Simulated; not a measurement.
# SrAlSiH: band edges against volume, part 3 of 4

Aim: follow the gap, extrema and masses of SrAlSiH with volume. The cell was relaxed beforehand at this level; its volume lies 7.4 % under that of the starting entry.

DFT LDA, scalar-relativistic, plane waves, PAW.

So far, gap (eV): step 5 (curvature at the band edges, V/V0 1.06) 0.463; step 8 (V/V0 1.03) 0.414.

## (9) Another volume, V/V0 0.97

The next volume of the series.

The cell differs from the one that the last finished run ended in (a 4.193 → 4.131 Å, b 4.193 → 4.131 Å, c 4.816 → 4.673 Å).

Contents of input.yaml:

```yaml
crystal:
  lattice:
    - [4.1307464815, -2.819e-07, 0.0]
    - [-2.0653729966, 3.5773315305, 0.0]
    - [0.0, 0.0, 4.6733300274]
  atoms:
    - { symbol: Sr, position: [0.0, 0.0, 0.006741392] }
    - { symbol: Al, position: [0.6666666667, 0.3333333333, 0.4664169455] }
    - { symbol: Si, position: [0.3333333333, 0.6666666667, 0.5551582536] }
    - { symbol: H, position: [0.6666666667, 0.3333333333, 0.0946834089] }
kpoints:
  mp_grid: { grid: [12, 12, 8] }
hamiltonian:
  xc: lda
scf:
  occupations: { method: gaussian, width: 0.02 }
output:
  forces: true
  stress: true
  eigenvalues: true
relax:
  adjacent_minimum: "off"
  f_tol: 0.001
  max_steps: 60
  cell: { stress_tol: 0.02, fix: [volume] }
```

On the command line:

```bash
dft run input.yaml --threads 4 --pin off --max-ram 8192MiB --backend cpu --events-out ev --progress --plain --runs-dir out
```

Numbers of over 12 decimals in the logs are rounded to 6 here.

Log:

```text
[...]
Crystal: 4 atoms, lattice volume = 69.058 Å³
Basis set: ecut = 420 eV, 1347 PW (Γ)
Bands: 13, of which v1, the nominal top of the filled ones, is band 9 counted from 1 (8 counted from 0)
Symmetry: 6 space group operations
[...]
k-points: 131 of 1152 (time reversal used)
[...]
cell:  # Å, volume = 69.0580 Å³
    - [4.154068, -2.8350170997831604e-7, -2.973050994795865e-18]
    - [-2.077034, 3.597529, 2.229788260740038e-18]
    - [-3.363568370877117e-18, 9.709788199932516e-19, 4.621003]
  atoms:
[...]
- { symbol: Al, position: [0.666667, 0.333333, 0.469595] }
    - { symbol: Si, position: [0.333333, 0.666667, 0.554652] }
    - { symbol: H, position: [0.666667, 0.333333, 0.089762] }
[key lines of the parts left out:]
SCF converged after 6 iterations
Free energy (F): -4583.452926 eV
Fermi energy:    7.998086 eV
P = ⅓ Tr σ = 1.6303 GPa (16.303 kbar)
```

Elapsed: 33 s, on 4 threads of Arm Neoverse V1, shared host; peak memory 0.49 GiB.

Relaxation path:

```
step  energy less that of the first step (eV)  largest force component (eV/Å)  pressure (GPa)  volume (Å³)
   1                                   0.0000                          0.0826            2.21        69.06
   2                                  -0.0033                          0.0687            1.74        69.06
   3                                  -0.0006                          0.1644            1.54        69.06
   4                                  -0.0037                          0.0152            1.63        69.06
   5                                  -0.0037                          0.0059            1.63        69.06
   6                                  -0.0037                          0.0021            1.63        69.06
   7                                  -0.0037                          0.0000            1.63        69.06
  8*                                  -0.0037                          0.0000            1.63        69.06
```

Relaxation steps marked * repeat the geometry before them on a plane-wave basis chosen anew for their cell, so energy and pressure can jump there. Relaxation step 3 was tried and not accepted.

The run keeps the 6 symmetry operations that it works with, so distortions that break them were not tested.

```
conventional cell, symmetrised  before  after  change
                         a (Å)   4.131  4.154  +0.6 %
                         b (Å)   4.131  4.154  +0.6 %
                         c (Å)   4.673  4.621  -1.1 %
              volume (Å³/atom)   17.26  17.26  +0.0 %
```

The atoms that moved most (Å, as changes of fractional coordinates times the final cell):

```csv
atom,dx,dy,dz,length
H4,0.000,0.000,-0.023,0.023
Al2,0.000,0.000,0.015,0.015
Sr1,0.000,0.000,0.010,0.010
```

Final coordinates:

```xyz
4
Lattice="4.1541 0.0000 0.0000 -2.0770 3.5975 0.0000 0.0000 0.0000 4.6210" Properties=species:S:1:pos:R:3 pbc="T T T"
Sr    0.0000    0.0000    0.0416
Al    2.0770    1.1992    2.1700
Si    0.0000    2.3984    2.5630
H     2.0770    1.1992    0.4148
```

The relaxation ends with a largest force component of 1.1e-5 eV/Å.

## (10) Bands over the whole zone, occupations Gaussian, smearing width 0.01 eV (run 2)

Contents of input.yaml:

```yaml
crystal:
  lattice:
    - [4.1540683464, -2.835e-07, 0.0]
    - [-2.0770339277, 3.5975288588, 0.0]
    - [0.0, 0.0, 4.621003097]
  atoms:
    - { symbol: Sr, position: [0.0, 0.0, 0.0089917055] }
    - { symbol: Al, position: [0.6666666667, 0.3333333333, 0.4695946398] }
    - { symbol: Si, position: [0.3333333333, 0.6666666667, 0.5546517275] }
    - { symbol: H, position: [0.6666666667, 0.3333333333, 0.0897619273] }
kpoints:
  mp_grid: { grid: [12, 12, 8] }
  band_path:
    path:
      - [[0.0, 0.0, 0.0], [0.5, 0.0, 0.0], [0.33333333, 0.33333333, 0.0], [0.0, 0.0, 0.0], [0.0, 0.0, 0.5], [0.5, 0.0, 0.5], [0.33333333, 0.33333333, 0.5], [0.0, 0.0, 0.5]]
      - [[0.5, 0.0, 0.5], [0.5, 0.0, 0.0]]
      - [[0.33333333, 0.33333333, 0.5], [0.33333333, 0.33333333, 0.0]]
    npoints: 8
hamiltonian:
  xc: lda
scf:
  occupations: { method: gaussian, width: 0.01 }
  n_extra_bands: 10
output:
  eigenvalues: true
  boltztrap: { nscf_kmesh: [12, 12, 10] }
checkpoint:
  read: start.run
  write: ck
  compress: false
  write_wavefunctions: false
  write_every: 100000
```

Log:

```text
[...]
Crystal: 4 atoms, lattice volume = 69.058 Å³
Basis set: ecut = 420 eV, 1305 PW (Γ)
Bands: 19, of which v1, the nominal top of the filled ones, is band 9 counted from 1 (8 counted from 0)
Symmetry: 6 space group operations
[...]
k-points: 131 of 1152 (time reversal used)
[...]
--- Band table (eV; the first three rows and the last of 131) ---
  k-point 0: bands = [... 5 lower, 3.3853, 6.3470, 6.6644, 6.6644, 9.0325, 10.4864, 10.4864, 12.1367, ... 6 higher]
  k-point 1: bands = [... 5 lower, 3.0794, 6.5858, 6.7250, 6.7250, 9.1808, 10.1032, 10.1032, 11.9496, ... 6 higher]
  k-point 2: bands = [... 5 lower, 2.4198, 6.8877, 6.8877, 7.0873, 9.5585, 9.5585, 9.5737, 11.1166, ... 6 higher]
  k-point 130: bands = [... 5 lower, 1.4857, 3.5631, 4.5956, 6.3299, 9.9012, 12.0957, 12.6010, 13.1087, ... 6 higher]
[key lines of the parts left out:]
SCF converged after 3 iterations
Free energy (F): -4583.452926 eV
Fermi energy:    7.998806 eV
```

Elapsed: 11 s, on 4 threads; peak memory 0.48 GiB; 42 s of CPU time.

The electronic bands at the labelled points (eV, zero at the Fermi level of the run; v1 is the highest filled band, c1 the lowest empty one):

```csv
point,v4,v3,v2,v1,c1,c2,c3,c4
Γ,-4.61,-1.65,-1.33,-1.33,1.03,2.49,2.49,4.14
halfway,-5.24,-2.87,-1.73,-1.48,0.77,2.59,3.07,3.23
M,-6.95,-3.44,-2.05,-1.21,0.25,2.01,2.75,2.79
halfway,-6.84,-3.77,-2.68,-1.07,0.57,1.91,3.15,3.97
K,-6.82,-4.34,-2.79,-1.08,0.43,2.53,3.21,5.03
halfway,-5.43,-2.91,-2.38,-1.37,1.70,1.94,2.10,3.94
Γ,-4.61,-1.65,-1.33,-1.33,1.03,2.49,2.49,4.14
halfway,-5.58,-1.11,-1.11,-0.91,1.56,1.56,1.57,3.12
A,-6.50,-0.82,-0.82,-0.18,1.09,1.09,1.90,2.15
halfway,-5.90,-3.57,-1.92,-1.43,1.08,2.77,3.17,3.52
L,-6.01,-4.61,-2.49,-2.01,0.96,3.25,4.57,4.94
halfway,-6.20,-4.53,-3.04,-1.86,2.17,2.57,4.64,5.05
H,-6.51,-4.44,-3.40,-1.67,1.90,4.10,4.60,5.11
halfway,-5.78,-3.88,-2.43,-1.53,1.94,2.80,3.06,3.39
A,-6.50,-0.82,-0.82,-0.18,1.09,1.09,1.90,2.15
jump to L,-6.01,-4.61,-2.49,-2.01,0.96,3.25,4.57,4.94
halfway,-6.58,-3.95,-2.28,-1.54,0.22,2.73,3.43,4.43
M,-6.95,-3.44,-2.05,-1.21,0.25,2.01,2.75,2.79
jump to H,-6.51,-4.44,-3.40,-1.67,1.90,4.10,4.60,5.11
halfway,-6.69,-3.92,-3.74,-1.43,2.22,3.08,3.70,3.74
K,-6.82,-4.34,-2.79,-1.08,0.43,2.53,3.21,5.03
```

The path shows an indirect gap of 0.35 eV (valence top at A, conduction bottom between L and M). The least direct gap is 1.28 eV.

## (11) Curvature at the band edges, V/V0 0.97

input.yaml, the sections that differ from step 10:

```yaml
kpoints:
  mp_grid: { grid: [12, 12, 8] }
output:
  eigenvalues: true
  eigenstates:
    kpoints:
      - [0.0, 0.454525197, 0.198487612]
      - [0.005289124, 0.451880635, 0.198487612]
      - [0.0, 0.459105713, 0.198487612]
      - [0.0, 0.454525197, 0.204371256]
      - [0.003739975, 0.455894124, 0.198487612]
      - [0.003739976, 0.449416296, 0.198487612]
      - [0.003739976, 0.45265521, 0.202647976]
      - [0.003739976, 0.45265521, 0.194327247]
      [... 204 more points cut here ...]
# crystal, hamiltonian, scf, checkpoint: as in step 10
```

Log:

```text
[...]
Crystal: 4 atoms, lattice volume = 69.058 Å³
Basis set: ecut = 420 eV, 1305 PW (Γ)
Bands: 19, of which v1, the nominal top of the filled ones, is band 9 counted from 1 (8 counted from 0)
Symmetry: 6 space group operations
[...]
k-points: 131 of 1152 (time reversal used)
[...]
--- Band table (eV; the first three rows and the last of 131) ---
  k-point 0: bands = [... 5 lower, 3.3853, 6.3470, 6.6644, 6.6644, 9.0325, 10.4864, 10.4864, 12.1367, ... 6 higher]
  k-point 1: bands = [... 5 lower, 3.0794, 6.5858, 6.7250, 6.7250, 9.1808, 10.1032, 10.1032, 11.9496, ... 6 higher]
  k-point 2: bands = [... 5 lower, 2.4198, 6.8877, 6.8877, 7.0873, 9.5585, 9.5585, 9.5737, 11.1166, ... 6 higher]
  k-point 130: bands = [... 5 lower, 1.4857, 3.5631, 4.5956, 6.3299, 9.9012, 12.0957, 12.6010, 13.1087, ... 6 higher]
[key lines of the parts left out:]
SCF converged after 3 iterations
Free energy (F): -4583.452926 eV
Fermi energy:    7.998806 eV
```

Wall time 11 s (4 threads); peak memory 0.48 GiB.

At V/V0 = 0.97 the gap is 0.30 eV, from A to k = (0, 0.45, 0.2), against 0.41 eV (A to k = (0, 0.45, 0.18)) at 1.03.

## (12) Another volume, V/V0 0.94

The next volume of the series.

The cell differs from the one that the last finished run ended in (a 4.154 → 4.088 Å, b 4.154 → 4.088 Å; other edges change by under 0.2 %).

Contents of input.yaml:

```yaml
crystal:
  lattice:
    - [4.087714743, -2.79e-07, 0.0]
    - [-2.0438571299, 3.5400649503, 0.0]
    - [0.0, 0.0, 4.6246459659]
  atoms:
    - { symbol: Sr, position: [0.0, 0.0, 0.006741392] }
    - { symbol: Al, position: [0.6666666667, 0.3333333333, 0.4664169455] }
    - { symbol: Si, position: [0.3333333333, 0.6666666667, 0.5551582536] }
    - { symbol: H, position: [0.6666666667, 0.3333333333, 0.0946834089] }
kpoints:
  mp_grid: { grid: [12, 12, 8] }
hamiltonian:
  xc: lda
scf:
  occupations: { method: gaussian, width: 0.02 }
output:
  forces: true
  stress: true
  eigenvalues: true
relax:
  adjacent_minimum: "off"
  f_tol: 0.001
  max_steps: 60
  cell: { stress_tol: 0.02, fix: [volume] }
```

Log:

```text
[...]
Crystal: 4 atoms, lattice volume = 66.922 Å³
Basis set: ecut = 420 eV, 1299 PW (Γ)
Bands: 13, of which v1, the nominal top of the filled ones, is band 9 counted from 1 (8 counted from 0)
Symmetry: 6 space group operations
[...]
k-points: 131 of 1152 (time reversal used)
[...]
cell:  # Å, volume = 66.9222 Å³
    - [4.137052, -2.8235509549220464e-7, -4.1865479644121945e-19]
    - [-2.068526, 3.582792, -1.1437851654860944e-18]
    - [-4.736462376582204e-19, -1.7676700227552616e-18, 4.515000]
  atoms:
[...]
- { symbol: Al, position: [0.666667, 0.333333, 0.473709] }
    - { symbol: Si, position: [0.333333, 0.666667, 0.553683] }
    - { symbol: H, position: [0.666667, 0.333333, 0.084179] }
[key lines of the parts left out:]
SCF converged after 6 iterations
Free energy (F): -4583.419330 eV
Fermi energy:    8.356114 eV
P = ⅓ Tr σ = 3.4553 GPa (34.553 kbar)
```

It took 34 s on 4 threads; peak memory 0.48 GiB.

Relaxation path:

```
step  energy less that of the first step (eV)  largest force component (eV/Å)  pressure (GPa)  volume (Å³)
   1                                   0.0000                          0.1736            4.78        66.92
   2                                  -0.0138                          0.1601            3.77        66.92
   3                                  -0.0039                          0.3479            3.30        66.92
   4                                  -0.0160                          0.0360            3.47        66.92
   5                                  -0.0161                          0.0063            3.46        66.92
   6                                  -0.0161                          0.0025            3.46        66.92
   7                                  -0.0161                          0.0001            3.46        66.92
  8*                                  -0.0162                          0.0001            3.46        66.92
```

Relaxation steps marked * repeat the geometry before them on a plane-wave basis chosen anew for their cell, so energy and pressure can jump there. Relaxation step 3 was tried and not accepted.

The run keeps the 6 symmetry operations that it works with, so distortions that break them were not tested.

```csv
"conventional cell, symmetrised",before,after,change
a (Å),4.088,4.137,+1.2 %
b (Å),4.088,4.137,+1.2 %
c (Å),4.625,4.515,-2.4 %
volume (Å³/atom),16.73,16.73,+0.0 %
```

The atoms that moved most (Å, as changes of fractional coordinates times the final cell):

| atom | dx | dy | dz | length |
| --- | --- | --- | --- | --- |
| H4 | 0.000 | 0.000 | -0.047 | 0.047 |
| Al2 | 0.000 | 0.000 | 0.033 | 0.033 |
| Sr1 | 0.000 | 0.000 | 0.021 | 0.021 |
| Si3 | 0.000 | 0.000 | -0.007 | 0.007 |

The relaxed structure:

```xyz
4
Lattice="4.1371 0.0000 0.0000 -2.0685 3.5828 0.0000 0.0000 0.0000 4.5150" Properties=species:S:1:pos:R:3 pbc="T T T"
Sr    0.0000    0.0000    0.0516
Al    2.0685    1.1943    2.1388
Si    0.0000    2.3885    2.4999
H     2.0685    1.1943    0.3801
```

The relaxation ends with a largest force component of 9.4e-5 eV/Å.

## (13) Bands over the whole zone, occupations Gaussian, smearing width 0.01 eV (run 3)

Contents of input.yaml:

```yaml
crystal:
  lattice:
    - [4.1370518085, -2.824e-07, 0.0]
    - [-2.0685256597, 3.5827921041, 0.0]
    - [0.0, 0.0, 4.5149997956]
  atoms:
    - { symbol: Sr, position: [0.0, 0.0, 0.0114289873] }
    - { symbol: Al, position: [0.6666666667, 0.3333333333, 0.4737091686] }
    - { symbol: Si, position: [0.3333333333, 0.6666666667, 0.5536827162] }
    - { symbol: H, position: [0.6666666667, 0.3333333333, 0.0841791278] }
kpoints:
  mp_grid: { grid: [12, 12, 8] }
  band_path:
    path:
      - [[0.0, 0.0, 0.0], [0.5, 0.0, 0.0], [0.33333333, 0.33333333, 0.0], [0.0, 0.0, 0.0], [0.0, 0.0, 0.5], [0.5, 0.0, 0.5], [0.33333333, 0.33333333, 0.5], [0.0, 0.0, 0.5]]
      - [[0.5, 0.0, 0.5], [0.5, 0.0, 0.0]]
      - [[0.33333333, 0.33333333, 0.5], [0.33333333, 0.33333333, 0.0]]
    npoints: 8
hamiltonian:
  xc: lda
scf:
  occupations: { method: gaussian, width: 0.01 }
  n_extra_bands: 10
output:
  eigenvalues: true
  boltztrap: { nscf_kmesh: [12, 12, 10] }
checkpoint:
  read: start.run
  write: ck
  compress: false
  write_wavefunctions: false
  write_every: 100000
```

Log:

```text
[...]
Crystal: 4 atoms, lattice volume = 66.922 Å³
Basis set: ecut = 420 eV, 1299 PW (Γ)
Bands: 19, of which v1, the nominal top of the filled ones, is band 9 counted from 1 (8 counted from 0)
Symmetry: 6 space group operations
[...]
k-points: 131 of 1152 (time reversal used)
[...]
--- Band table (eV; the first three rows and the last of 131) ---
  k-point 0: bands = [... 5 lower, 3.7596, 6.7521, 6.8756, 6.8756, 9.3035, 10.7856, 10.7856, 12.5385, ... 6 higher]
  k-point 1: bands = [... 5 lower, 3.4402, 6.9413, 6.9413, 6.9843, 9.4760, 10.3787, 10.3787, 12.3812, ... 6 higher]
  k-point 2: bands = [... 5 lower, 2.7449, 7.1185, 7.1185, 7.4740, 9.8021, 9.8021, 9.9344, 11.4712, ... 6 higher]
  k-point 130: bands = [... 5 lower, 1.7831, 3.7844, 4.9074, 6.6213, 10.3211, 12.4950, 12.9239, 13.5661, ... 6 higher]
[key lines of the parts left out:]
SCF converged after 3 iterations
Free energy (F): -4583.419330 eV
Fermi energy:    8.356992 eV
```

Wall time 10 s (4 threads); peak memory 0.48 GiB.

## (14) Curvature at the band edges, V/V0 0.94

input.yaml, the sections that differ from step 13:

```yaml
kpoints:
  mp_grid: { grid: [12, 12, 8] }
output:
  eigenvalues: true
  eigenstates:
    kpoints:
      - [0.0, 0.455878635, 0.208585552]
      - [0.005267458, 0.453244906, 0.208585552]
      - [0.0, 0.460440387, 0.208585552]
      - [0.0, 0.455878635, 0.214334228]
      - [0.003724655, 0.457241953, 0.208585552]
      - [0.003724655, 0.450790661, 0.208585552]
      - [0.003724655, 0.454016307, 0.21265048]
      - [0.003724655, 0.454016307, 0.204520624]
      [... 204 more points cut here ...]
# crystal, hamiltonian, scf, checkpoint: as in step 13
```

Log:

```text
[...]
Crystal: 4 atoms, lattice volume = 66.922 Å³
Basis set: ecut = 420 eV, 1299 PW (Γ)
Bands: 19, of which v1, the nominal top of the filled ones, is band 9 counted from 1 (8 counted from 0)
Symmetry: 6 space group operations
[...]
k-points: 131 of 1152 (time reversal used)
[...]
--- Band table (eV; the first three rows and the last of 131) ---
  k-point 0: bands = [... 5 lower, 3.7596, 6.7521, 6.8756, 6.8756, 9.3035, 10.7856, 10.7856, 12.5385, ... 6 higher]
  k-point 1: bands = [... 5 lower, 3.4402, 6.9413, 6.9413, 6.9843, 9.4760, 10.3787, 10.3787, 12.3812, ... 6 higher]
  k-point 2: bands = [... 5 lower, 2.7449, 7.1185, 7.1185, 7.4740, 9.8021, 9.8021, 9.9344, 11.4712, ... 6 higher]
  k-point 130: bands = [... 5 lower, 1.7831, 3.7844, 4.9074, 6.6213, 10.3211, 12.4950, 12.9239, 13.5661, ... 6 higher]
[key lines of the parts left out:]
SCF converged after 3 iterations
Free energy (F): -4583.419330 eV
Fermi energy:    8.356992 eV
```

Run time: 10 s. Hardware: 4 threads; peak memory 0.48 GiB; 40 s of CPU time.

At V/V0 = 0.94 the gap is 0.24 eV, from A to k = (0, 0.46, 0.21), against 0.30 eV (A to k = (0, 0.45, 0.2)) at 0.97.

## (15) Another volume, V/V0 0.9

The next volume of the series.

The cell differs from the one that the last finished run ended in (a 4.137 → 4.029 Å, b 4.137 → 4.029 Å, c 4.515 → 4.558 Å).

Contents of input.yaml:

```yaml
crystal:
  lattice:
    - [4.0288905248, -2.75e-07, 0.0]
    - [-2.0144450243, 3.489121681, 0.0]
    - [0.0, 0.0, 4.5580950443]
  atoms:
    - { symbol: Sr, position: [0.0, 0.0, 0.006741392] }
    - { symbol: Al, position: [0.6666666667, 0.3333333333, 0.4664169455] }
    - { symbol: Si, position: [0.3333333333, 0.6666666667, 0.5551582536] }
    - { symbol: H, position: [0.6666666667, 0.3333333333, 0.0946834089] }
kpoints:
  mp_grid: { grid: [12, 12, 8] }
hamiltonian:
  xc: lda
scf:
  occupations: { method: gaussian, width: 0.02 }
output:
  forces: true
  stress: true
  eigenvalues: true
relax:
  adjacent_minimum: "off"
  f_tol: 0.001
  max_steps: 60
  cell: { stress_tol: 0.02, fix: [volume] }
```

Log:

```text
[...]
Crystal: 4 atoms, lattice volume = 64.074 Å³
Basis set: ecut = 420 eV, 1263 PW (Γ)
Bands: 13, of which v1, the nominal top of the filled ones, is band 9 counted from 1 (8 counted from 0)
Symmetry: 6 space group operations
[...]
k-points: 131 of 1152 (time reversal used)
[...]
cell:  # Å, volume = 64.0745 Å³
    - [4.119651, -2.811613954907178e-7, 0]
    - [-2.059825, 3.567723, 0]
    - [0, 0, 4.359468]
  atoms:
    - { symbol: Sr, position: [-3.238150488543893e-17, -1.850371707600888e-17, 0.015187] }
    - { symbol: Al, position: [0.666667, 0.333333, 0.481741] }
    - { symbol: Si, position: [0.333333, 0.666667, 0.551066] }
    - { symbol: H, position: [0.666667, 0.333333, 0.075006] }
[key lines of the parts left out:]
SCF converged after 4 iterations
Free energy (F): -4583.334369 eV
Fermi energy:    8.884857 eV
P = ⅓ Tr σ = 6.1695 GPa (61.695 kbar)
```

Elapsed: 38 s, on 4 threads; peak memory 0.48 GiB; 2.4 min of CPU time.

The relaxation ends with a largest force component of 3.5e-5 eV/Å.

(Part 3 of 4 ends here.)

[Launcher and loader lines and one remark on files are left out of these logs.]

[Logs are printed without paths, hosts, clocks, repeated set-up lines and the standing remarks that a program may print on its own settings, such as how far it seeks lower states.]

[Hosts, paths, dates, database ids (printed as entryN), source tags and the programs' standing remarks are cut or masked in the printed files.]
